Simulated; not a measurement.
# Cd_Se in CdSe (P6_3mc): charge-transition levels and formation energies, part 2 of 2

Aim: at which Fermi levels does Cd_Se in CdSe (P6_3mc) change its charge? The model is a cell of 72 host atoms with 1 Se taken out and 1 Cd put in.

Place-levels on r2SCAN runs: charge-transition levels and formation energies with image-charge correction and potential alignment at the atomic sites; PAW set soft_1.

So far. Step 3 (Placing the levels, r2SCAN): Under r2SCAN the gap is 1.10 eV, (+2/+1) 1.24 (outside the gap), (+1/0) 1.13 (outside the gap), (0/−1) 1.37 (outside the gap) (with band filling), (−1/−2) 1.57 (outside the gap) (with band filling) eV.

**4. Effect of the sampling**

The relaxations' own energies give the levels at their sampling, for comparison.

levels.relax_mesh.yaml reads:

```yaml
host:
  run: host.relax.run
states: [qm2.relax.run, qm1_M1.relax.run, q0.relax.run, qp1_M1.relax.run, qp2.relax.run]
chemical_potentials:
  Se:
    energy: -5478.140172
    dataset: "<sha256 of the dataset>"
  Cd:
    energy: -8268.253598
    dataset: "<sha256 of the dataset>"
```

Launch:

```sh
$ dft place-levels levels.relax_mesh.yaml -- --threads 32 --pin off --max-ram 56524MiB --backend cuda --max-vram 78GiB
```

Output:

```text
(+2/+1) 1.112 eV above the valence edge, in the conduction band
(+1/0) 1.146 eV above the valence edge, in the conduction band
[...]
formation energy of charge +2: +1.603 eV with the Fermi level at the valence edge
formation energy of charge +1: +2.714 eV with the Fermi level at the valence edge
formation energy of charge 0: +3.861 eV with the Fermi level at the valence edge
formation energy of charge -1: +5.255 eV with the Fermi level at the valence edge
formation energy of charge -2: +7.041 eV with the Fermi level at the valence edge
  edges by r2scan, gap 1.102 eV; the host is sampled to repeats of 19.24 Å
[... the lines on each state left out ...]
```

Wall time 0.14 s (32 threads of Arm Neoverse V2, shared host).

Levels between neighbouring charges, in eV above the valence top:

```
                        gap (eV)  (+2/+1)  (+1/0)  (0/−1)  (−1/−2)
one point at (¼, ¼, ¼)      1.10     1.11    1.15    1.39     1.79
  a 2×2×2 shifted mesh      1.10     1.24    1.13    1.37     1.57
```

Going from one point at (¼, ¼, ¼) to a 2×2×2 shifted mesh moves the levels that carry no band-filling term by up to 0.13 eV and formation energies against the elements by up to 0.24 eV; band-filling terms, which differ between samplings, are in these energies.

**5. place-levels, PBEsol**

PBEsol on the same structure is run to see how far the result rests on the functional, though not on the errors that semilocal functionals share; the sampling changes too, to one point at (¼, ¼, ¼), so differences hold both changes.

qm2.pbesol/input.yaml reads:

```yaml
crystal:
  checkpoint: "../qm2.relax.run"
  host: checkpoint
total_charge: -2
basis:
  ecutwfc: 420
  xc_grid: 2
hamiltonian:
  xc: pbesol
  pseudopotentials: { kind: paw, paw: { folder: soft_1 }, xc_functional: pbe }
kpoints:
  mp_grid: { grid: [1, 1, 1], shift: [0.25, 0.25, 0.25] }
scf:
  occupations: { method: fermi_dirac, width: 0.01 }
  max_iter: 100
output:
  forces: true
  eigenvalues: true
  charged_corrections:
    epsilon: [8.02, 8.02, 8.09]
    static_epsilon: [11.43, 11.43, 12.09]
    defect_position: [0.555556, 0.444444, 0.437971]
  eigenstates: { localisation: true }
  populations: true
  band_densities: [{ bands: [v1, v1] }, { bands: [c1, c1] }]
  write_density: true
  write_potential: true
  volumetric_format: npy
  elf: true
checkpoint:
  write: "../qm2.pbesol.run"
  compress: false
  write_wavefunctions: false
  write_every: 100000
```

Wall time 4.1 s (1 × NVIDIA GB200 with 32 threads); peak memory 2 GiB.

levels.pbesol.yaml reads:

```yaml
host:
  run: host.pbesol.run
states: [qm2.pbesol.run, qm1_M1.pbesol.run, q0.pbesol.run, qp1_M1.pbesol.run, qp2.pbesol.run]
geometry_from:
  qm2.pbesol.run: qm2.relax.run
  qm1_M1.pbesol.run: qm1_M1.relax.run
  q0.pbesol.run: q0.relax.run
  qp1_M1.pbesol.run: qp1_M1.relax.run
  qp2.pbesol.run: qp2.relax.run
  host.pbesol.run: host.relax.run
chemical_potentials:
  Se:
    energy: -5424.216155
    dataset: "<sha256 of the dataset>"
  Cd:
    energy: -8184.132561
    dataset: "<sha256 of the dataset>"
```

Launch:

```sh
$ dft place-levels levels.pbesol.yaml -- --threads 32 --pin off --max-ram 56524MiB --backend cuda --max-vram 78GiB
```

Output:

```text
(+2/+1) 0.710 eV above the valence edge (+0.926 eV without the band-filling correction), in the conduction band
(+1/0) 1.172 eV above the valence edge (+0.984 eV without the band-filling correction), in the conduction band; not on the lower envelope
[...]
formation energy of charge +2: +1.575 eV with the Fermi level at the valence edge
formation energy of charge +1: +2.286 eV with the Fermi level at the valence edge
formation energy of charge 0: +3.458 eV with the Fermi level at the valence edge
formation energy of charge -1: +3.991 eV with the Fermi level at the valence edge
formation energy of charge -2: +5.137 eV with the Fermi level at the valence edge
  edges by pbesol, gap 0.489 eV; the host is sampled to repeats of 19.24 Å
[... the lines on each state left out ...]
```

Run time: 0.27 s. Hardware: 32 threads.

Under PBEsol the gap is 0.49 eV, (+2/+1) 0.71 (outside the gap) (with band filling), (+1/0) 1.17 (outside the gap) (with band filling), (0/−1) 0.53 (outside the gap) (with band filling), (−1/−2) 1.15 (outside the gap) (with band filling) eV.

**6. Cost and result**

Levels between neighbouring charges, in eV above each run's own valence top:

```
                                        gap (eV)  (+2/+1)  (+1/0)  (0/−1)  (−1/−2)  GPU time a state at this stage (restarts are quicker than cold starts)
            r2SCAN, 2×2×2 shifted mesh      1.10     1.24    1.13    1.37     1.57                                                                    17 s
PBEsol on r2SCAN structures, (¼, ¼, ¼)      0.49     0.71    1.17    0.53     1.15                                                                   5.6 s
```

**7. Results**

```
gap of the host                                                          : 1.10 eV (r2SCAN)
level (plus 2/plus 1)                                                    : 1.24 eV above the valence top, past the conduction bottom, not a change between lowest states
level (plus 1/0)                                                         : 1.13 eV above the valence top, past the conduction bottom, not a change between lowest states
level (0/minus 1)                                                        : 1.37 eV above the valence top, past the conduction bottom (1.90 eV above the valence top without the band-filling term)
level (minus 1/minus 2)                                                  : 1.57 eV above the valence top, past the conduction bottom (2.21 eV above the valence top without the band-filling term)
lowest of the charges placed, just above the valence top (0.02 eV)       : +2
lowest of the charges placed, just below the conduction bottom (0.02 eV) : +2
lowest formation energy at mid-gap of the charges run, Cd-rich           : 1.08 eV
lowest formation energy at mid-gap of the charges run, Se-rich           : 4.12 eV
```

**Reading.** Of the charges placed (−2, −1, 0, +1 and +2), +2 is the lowest from 0.02 eV above the valence top to 0.02 eV below the conduction bottom, a gap of 1.10 eV. (+2/+1) lies 0.14 eV from a band edge, less than the doubt on such levels. Charges above +2 were not placed, so these runs say nothing of levels that involve them. States placed: +2 at 0 μB; +1 at 1 μB; 0 at 0 μB; −1 at 1 μB; −2 at 0 μB. Other spin states or structures, where not listed, weren't placed. The program finds carriers beyond a band edge of the host and adds a band-filling term at charge −2 (-1.17 eV) and −1 (-0.53 eV); steps to such a charge show no bound level, and a defect level inside a band would be read the same way. At charge −2 the atom put in ends up to 1.2 Å from its starting place, so the name tells the start alone and the levels can join different sites. Going from one point at (¼, ¼, ¼) to a 2×2×2 shifted mesh moves the levels that carry no band-filling term by up to 0.13 eV and formation energies against the elements by up to 0.24 eV; band-filling terms, which differ between samplings, are in these energies. What this leaves open: r2SCAN makes the gap too small and tends to spread out bound carriers; spin–orbit coupling, which can matter with heavy atoms, is left out.

[Logs are printed without paths, hosts, clocks, repeated set-up lines and the standing remarks that a program may print on its own settings, such as how far it seeks lower states.]

[Hosts, paths, dates, database ids (printed as entryN), source tags and the programs' standing remarks are cut or masked in the printed files.]

[Where a table of states has a column of steps, it counts the stored structures, which are thinned; the runs took as many ionic steps or more.]

[A defect's name tells the site on which it was built; relaxed atoms can leave that site.]

[For some hosts the program warned that the k-mesh of the response run may be too coarse for force constants and the static dielectric constant; such warnings are not shown here.]
